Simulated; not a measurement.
# Charge state −1 of Ga_Mg in MgO (Fm-3m), part 2 of 2

One charge state (−1) of a substitutional impurity in MgO (Fm-3m), run in a cell of 54 host atoms with 1 Mg taken out and 1 Ga put in.

Plane-wave PAW DFT, r2SCAN; relaxation and single points of a defect supercell at fixed charge in a uniform background.

So far: Starting point; Geometry, r2SCAN.

### 3. Levels and charges at this geometry

Level of this step: plane-wave PAW DFT, r2SCAN; single point of a charged defect supercell on the structure relaxed with r2SCAN; PAW set soft_1.

The relaxed structure is kept and the sampling changed to a 2×2×2 shifted mesh. This run also reports how far each state near the gap is spread.

The sampling is now a 2×2×2 shifted mesh.

The input, qm1.point/input.yaml:

```yaml
crystal:
  checkpoint: "../qm1.relax.run"
  host: checkpoint
total_charge: -1
basis:
  ecutwfc: 500
  xc_grid: 2
hamiltonian:
  xc: r2scan
  pseudopotentials: { kind: paw, paw: { folder: soft_1 } }
kpoints:
  mp_grid: { grid: [2, 2, 2], shift: [0.5, 0.5, 0.5] }
scf:
  occupations: { method: fermi_dirac, width: 0.01 }
  max_iter: 100
output:
  forces: true
  eigenvalues: true
  charged_corrections:
    epsilon: 3.24
    static_epsilon: 10.37
    defect_position: [0.666667, 0.666667, 0.333333]
  eigenstates: { localisation: true }
  populations: true
  band_densities: [{ bands: [v1, v1] }, { bands: [c1, c1] }]
  write_density: true
  write_potential: true
  volumetric_format: npy
checkpoint:
  read: "../qm1.relax.run"
  write: "../qm1.point.run"
  compress: false
  write_wavefunctions: false
  write_every: 100000
```

Started as:

```console
dft run input.yaml --threads 4 --pin off --max-ram 7536MiB --backend cpu --events-out ev --progress --plain --runs-dir out
```

Numbers of over 12 decimals in the logs are rounded to 6 here.

The program printed:

```text
[...]
crystal.checkpoint: the structure is that of <dir>, a `relax` run, at its step 5: its result, under r2scan at a charge of -1 e; 54 atoms read, 0 with a starting moment; crystal.structure_sha256 for this input is
[...]
Crystal: 54 atoms, lattice volume = 502.776 Å³
Basis set: ecut = 500 eV, 12675 PW (Γ), exchange–correlation on 144×144×144 points (8 copies of the dense FFT grid, shifted against one another)
Bands: 272, of which v1, the nominal top of the filled ones, is band 218 counted from 1 (217 counted from 0)
Symmetry: 1 space group operations
[...]
k-points: 4 of 8 (time reversal used)
[...]
Stability of the state it starts from, as read at its close in the unpolarized treatment: not read negative (Ritz values of 1 − χ₀K, real part plus size of imaginary part, from 1.1 to 1.8, by its mixing steps under no symmetry)
[...]
SCF iter   7: F=-69300.978467 eV  HF=-69300.978467 eV  |F-HF|=8.06e-9  |Δ(HF+E_count)|=   1.92e-7  Δρ=2.41e-6  dr2=1.98e-8  dr2_τ=2.23e-9  ethr=2.29e-11  ⟨swp⟩=10.8  Hψ=6771  notcnv=0
SCF 1 converged in 7 iterations: F = -69300.978467 eV  dr2 = 1.98e-8
[...]
SCF converged after 7 iterations
Free energy (F): -69300.978467 eV
[...]
Internal energy: -69300.978467 eV  (E = F + TS)
E sigma→0 (E₀):  -69300.978467 eV
Fermi energy:    13.223974 eV
[...]
--- Forces (eV/Å), atoms counted from 1 ---
  atom   1  Mg    -0.00123007     0.00092611    -0.03145614
  atom   2  O     -0.00144265    -0.00128417     0.00122516
  [... 10 atoms left out ...]
  atom  13  Mg     0.04006958     0.00145436    -0.04046786
  [... 14 atoms left out ...]
  atom  28  O     -0.01057891    -0.01188844    -0.21639772
  [... 3 atoms left out ...]
  atom  32  O     -0.01277546    -0.21468752    -0.01308237
  [... 1 atom left out ...]
  atom  34  O      0.21597361     0.01358177     0.01017694
  [... 2 atoms left out ...]
  atom  37  Mg     0.00043885     0.03989520    -0.04043672
  [... 1 atom left out ...]
  atom  39  Mg    -0.03644432     0.00322340    -0.03705901
  [... 4 atoms left out ...]
  atom  44  O     -0.21534134    -0.01260659    -0.01212289
  [... 1 atom left out ...]
  atom  46  O      0.01296793     0.21575535     0.01073072
  [... 3 atoms left out ...]
  atom  50  O      0.01157703     0.01248768     0.21410129
  atom  51  Ga    -0.00028957     0.00076204    -0.00144303
  [... 3 atoms left out ...]
  max |Σ_I F_I| component: 5.06e-2 eV/Å
--- Charged-cell corrections in eV (Makov–Payne, q = -1.000 e, ε = 3.240 of the electrons, 10.370 with the ions) ---
[...]
E_corr1          = +0.807157  (monopole, q²α_M/2εL)
  F Makov-Payne    = n/a  (the rows are of the electrons' constant alone; dft place-levels tells what screens the charge)
[...]
--- Band table (eV) ---
[...]
[... further k-points left out ...]
--- Löwdin populations: 54 sites ---
  site symbol       q [e]
     0     Mg      8.4394
     1      O      7.4304
  [... 10 atoms left out ...]
    12     Mg      8.4294
  [... 14 atoms left out ...]
    27      O      7.3216
  [... 3 atoms left out ...]
    31      O      7.3216
  [... 1 atom left out ...]
    33      O      7.3216
  [... 2 atoms left out ...]
    36     Mg      8.4294
  [... 1 atom left out ...]
    38     Mg      8.4295
  [... 4 atoms left out ...]
    43      O      7.3216
  [... 1 atom left out ...]
    45      O      7.3217
  [... 3 atoms left out ...]
    49      O      7.3215
    50     Ga     13.1024
  [... 3 atoms left out ...]
  spilling = 0.008346 (of n_electrons = 436.000000)
--- Band densities, each state counted as filled ---
  window                                       electrons  max residual (eV)  cut levels
  bands: [v1, v1]                               2.000000             1.4e-9           0
  bands: [c1, c1]                               2.000000             2.4e-4           0
```

It took 1.8 min on 4 threads of Arm Neoverse N1, shared host; peak memory 3.5 GiB; 7 min of CPU time.

The column dr2 measures how far the density is from self-consistency, as an energy; F and HF (Harris–Foulkes) agree once it is small.

Under r2SCAN at a 2×2×2 shifted mesh the largest force component on this structure is 0.22 eV/Å, so it isn't at rest in these settings.

From eigenstates.tsv, first k-point; energies on the run's zero. The participation number counts the atoms that a state is spread over, of 54; bands count from 0.

| spin | band | energy (eV) | occupation | participation | largest share on | share |
| --- | --- | --- | --- | --- | --- | --- |
| both | 212 | 7.391 | 2.00 | 19.8 | O28 | 0.08 |
| both | 213 | 7.564 | 2.00 | 16.0 | O50 | 0.13 |
| both | 214 | 7.564 | 2.00 | 16.0 | O34 | 0.11 |
| both | 215 | 7.788 | 2.00 | 27.8 | O28 | 0.05 |
| both | 216 | 7.788 | 2.00 | 27.8 | O32 | 0.05 |
| both | 217 | 11.927 | 2.00 | 6.1 | Ga51 | 0.36 |
| both | 218 | 14.329 | 0.00 | 49.1 | Ga51 | 0.06 |
| both | 219 | 15.508 | 0.00 | 20.0 | Ga51 | 0.17 |
| both | 220 | 15.696 | 0.00 | 12.8 | Ga51 | 0.22 |
| both | 221 | 15.697 | 0.00 | 12.8 | Ga51 | 0.22 |
| both | 222 | 16.211 | 0.00 | 49.1 | Ga51 | 0.04 |

Under r2SCAN at the first k-point of a 2×2×2 shifted mesh, the highest filled state is spread over 6 of 54 atoms, and the lowest empty one, 2.40 eV above it, is spread over 49 of 54 atoms.

Löwdin populations of the atoms near the centre, and their excess over far atoms of the same element, which can also hold differences between inequivalent host sites (the log counts sites from 0):

| atom | distance from the centre (Å) | electrons | excess |
| --- | --- | --- | --- |
| Ga51 | 0.02 | 13.102 | - |
| O50 | 2.27 | 7.322 | -0.109 |
| O32 | 2.27 | 7.322 | -0.109 |
| O44 | 2.28 | 7.322 | -0.109 |
| O34 | 2.28 | 7.322 | -0.109 |
| O46 | 2.29 | 7.322 | -0.109 |
| O28 | 2.29 | 7.322 | -0.109 |
| Mg37 | 2.95 | 8.429 | -0.010 |

Smooth density of the highest filled band in the ac plane at fractional y = 0.667, through the centre, with atoms of Mg and Ga within 0.45 Å of it.

Values in units of 1e-1 Å⁻³, 13 rows by 16 columns, each cell a mean:
```
 0.0  0.0  0.0  0.0  0.0  0.0  0.0  0.0  0.0  0.0  0.0  0.0  0.0  0.0  0.0  0.0
 0.0  0.0  0.0  0.0  0.0  0.0  0.0  0.0  0.0  0.0  0.0  0.0  0.0  0.0  0.0  0.0
 0.0  0.0  0.0  0.0  0.0  0.0  0.0  0.0  0.0  0.0  0.0  0.0  0.0  0.0  0.0  0.0
 0.0  0.0  0.0  0.0  0.0  0.0  0.0  0.0  0.0  0.0  0.0  0.0  0.0  0.0  0.0  0.0
 0.0  0.0  0.0  0.0  0.0  0.0  0.0  0.0  0.0  0.0  0.0  0.0  0.0  0.0  0.0  0.0
 0.0  0.0  0.0  0.0  0.0  0.0  0.0  0.0  0.0  0.0  0.0  0.0  0.0  0.0  0.0  0.0
 0.0  0.0  0.0  0.0  0.0  0.0  0.0  0.1  0.3  0.5  0.4  0.1  0.0  0.0  0.0  0.0
 0.0  0.0  0.0  0.0  0.0  0.0  0.0  0.1  0.7  1.5  1.0  1.1  0.3  0.0  0.0  0.0
 0.0  0.0  0.0  0.0  0.0  0.0  0.0  0.0  0.4  1.4 -4.5 -1.3  1.1  0.2  0.0  0.0
 0.0  0.0  0.0  0.0  0.0  0.0  0.0  0.0  0.1  0.5  1.2  1.2  1.3  0.4  0.0  0.0
 0.0  0.0  0.0  0.0  0.0  0.0  0.0  0.0  0.0  0.0  0.2  0.5  0.5  0.2  0.0  0.0
 0.0  0.0  0.0  0.0  0.0  0.0  0.0  0.0  0.0  0.0  0.0  0.0  0.0  0.0  0.0  0.0
 0.0  0.0  0.0  0.0  0.0  0.0  0.0  0.0  0.0  0.0  0.0  0.0  0.0  0.0  0.0  0.0
```
Columns run along a (8.9 Å), rows up along c (8.9 Å). Atoms in or near the plane, at fractional coordinates: Mg at (0.00, 0.00), Mg at (0.00, 0.34), Mg at (0.00, 0.67), Mg at (0.33, 0.00), Mg at (0.33, 0.34), Mg at (0.33, 0.67), Mg at (0.67, 0.00), Ga at (0.67, 0.34), Mg at (0.67, 0.67).

Smooth density of the lowest empty band in the ac plane at fractional y = 0.667, through the centre, with atoms of Mg and Ga within 0.45 Å of it.

Values in units of 1e-2 Å⁻³, 13 rows by 16 columns, each cell a mean:
```
 0.3  0.3  0.4  0.4  0.4  0.3  0.2  0.4  0.3  0.3  0.3  0.2  0.3  0.3  0.3  0.3
 0.4  0.5  0.5  0.4  0.4  0.4  0.4  0.4  0.4  0.4  0.4  0.4  0.4  0.3  0.3  0.3
 0.4  0.4  0.5  0.5  0.5  0.4  0.3  0.3  0.4  0.4  0.4  0.4  0.4  0.4  0.4  0.4
 0.3  0.4  0.4  0.5  0.3  0.3  0.3  0.3  0.3  0.2  0.2  0.3  0.3  0.4  0.3  0.3
 0.4  0.3  0.4  0.4  0.3  0.4  0.3  0.4  0.4  0.3  0.3  0.2  0.3  0.3  0.3  0.3
 0.3  0.3  0.4  0.3  0.3  0.3  0.4  0.6  0.5  0.5  0.3  0.2  0.2  0.3  0.2  0.3
 0.3  0.4  0.4  0.3  0.3  0.4  0.5  0.7  1.1  1.1  0.7  0.3  0.2  0.2  0.3  0.3
 0.3  0.4  0.4  0.4  0.2  0.2  0.4  0.6  1.2  1.7  1.1  0.8  0.3  0.2  0.2  0.2
 0.3  0.3  0.4  0.4  0.3  0.3  0.2  0.3  0.6  1.1 -0.9  0.1  1.0  0.5  0.3  0.3
 0.2  0.3  0.4  0.4  0.3  0.2  0.2  0.2  0.2  0.4  0.9  1.3  1.6  0.9  0.5  0.3
 0.3  0.3  0.4  0.4  0.3  0.3  0.3  0.3  0.2  0.2  0.4  0.9  1.2  0.9  0.6  0.4
 0.3  0.3  0.3  0.4  0.3  0.3  0.3  0.2  0.3  0.2  0.2  0.4  0.5  0.6  0.5  0.4
 0.3  0.3  0.4  0.4  0.3  0.4  0.3  0.3  0.3  0.2  0.3  0.2  0.4  0.4  0.4  0.3
```
Columns run along a (8.9 Å), rows up along c (8.9 Å). Atoms in or near the plane, at fractional coordinates: Mg at (0.00, 0.00), Mg at (0.00, 0.34), Mg at (0.00, 0.67), Mg at (0.33, 0.00), Mg at (0.33, 0.34), Mg at (0.33, 0.67), Mg at (0.67, 0.00), Ga at (0.67, 0.34), Mg at (0.67, 0.67).

Valence density in the ac plane at fractional y = 0.667, through the centre, with atoms of Mg and Ga within 0.45 Å of it. It is the smooth field of the valence electrons, not physical close to the nuclei.

Ten steps, logarithmic in the rise over the least value, from '_' (0 e/Å³) to '@' (34 e/Å³), each cell a mean:
```
%%##::________++%%%%==________::##%%**________..**
====..__________--==::__________::==--__________..
__________________________________________________
__________________________________________________
__________________________________________________
____________..::..____________::::____________..::
**::________--****--________..**##++__________==##
@@**..______::##@@##::________**@@%%==________==%%
%%##::________++%%%%==________--##%%**________..**
====..__________--==::__________::==--__________..
__________________________________________________
__________________________________________________
______________________________..__________________
____________..::..__________..--::..__________..::
**::________--****--________::**##++::________==##
@@**..______::##@@##::______::**@@@@++..______==%%
%%##::________==%%%%==______..--##%%**::______..**
====..__________--==::________..--====::________..
__________________________________......__________
__________________________________________________
__________________________________________________
..__________..::..____________::::____________..::
**::________--****--________..**##++..________==##
@@**..______::##@@##::________**@@%%==________==%%
```
Columns run along a (8.9 Å), rows up along c (8.9 Å). Atoms in or near the plane, at fractional coordinates: Mg at (0.00, 0.00), Mg at (0.00, 0.34), Mg at (0.00, 0.67), Mg at (0.33, 0.00), Mg at (0.33, 0.34), Mg at (0.33, 0.67), Mg at (0.67, 0.00), Ga at (0.67, 0.34), Mg at (0.67, 0.67).

From the caveats of place-levels on the r2SCAN run of this state at a 2×2×2 shifted mesh, each cut to its opening words:

- charge −1: its alignment with the host at atomic sites is doubtful: the cell is too small to show whether the defect's potential has decayed: take a larger one

### 4. What came out

```json
{"charge": "−1", "total moment": "none, the run has no spin polarisation", "energy gained in the first finished relaxation of this state as set up": "1.61 eV, from the randomly displaced start", "largest displacement from the ideal sites": "0.18 Å", "neighbours of Ga51": "O 2.28, O 2.28, O 2.28, O 2.28, O 2.28, O 2.28 Å", "correction by place-levels, image charge and alignment (r2SCAN)": "0.11 eV", "move of Ga51 off its site": "0.00 Å", "highest filled state at the first k-point": "spread over 6 of 54 atoms", "lowest empty state at the first k-point": "2.40 eV above it, spread over 49 of 54 atoms"}
```

**Reading.** At charge −1 the cell relaxes by 1.61 eV from its start (a figure that depends in part on that start) in its first finished relaxation; after the last one (r2SCAN) atoms stand up to 0.18 Å from the ideal sites; at the first k-point the highest filled state is spread over 6 of 54 atoms and the lowest empty one lies 2.40 eV above it. place-levels (r2SCAN) holds charge −1 at 0 μB, and puts (0/−1) at 4.88 eV (no change of the lowest state) above the valence top, with a gap of 5.68 eV. The energy fell by 1.614 eV from the randomly displaced start; against the sites as typed, O50 ends farthest off, by 0.18 Å, once the mean shift is taken out. Against a neutral run at the same places, place-levels reads the difference in charge as narrow (1.09 Å where it is widest against the cell, wide from 1.26 Å); the carrier so read can be that of either run. Keep in mind: the images are only 8.9 Å apart; r2SCAN makes the gap too small and tends to spread out bound carriers; force components of up to 0.22 eV/Å remain in a run at the final settings.

[Logs are printed without paths, hosts, clocks, repeated set-up lines and the standing remarks that a program may print on its own settings, such as how far it seeks lower states.]

[Hosts, paths, dates, database ids (printed as entryN), source tags and the programs' standing remarks are cut or masked in the printed files.]

[A defect's name tells the site on which it was built; relaxed atoms can leave that site.]

[For some hosts the program warned that the k-mesh of the response run may be too coarse for force constants and the static dielectric constant; such warnings are not shown here.]
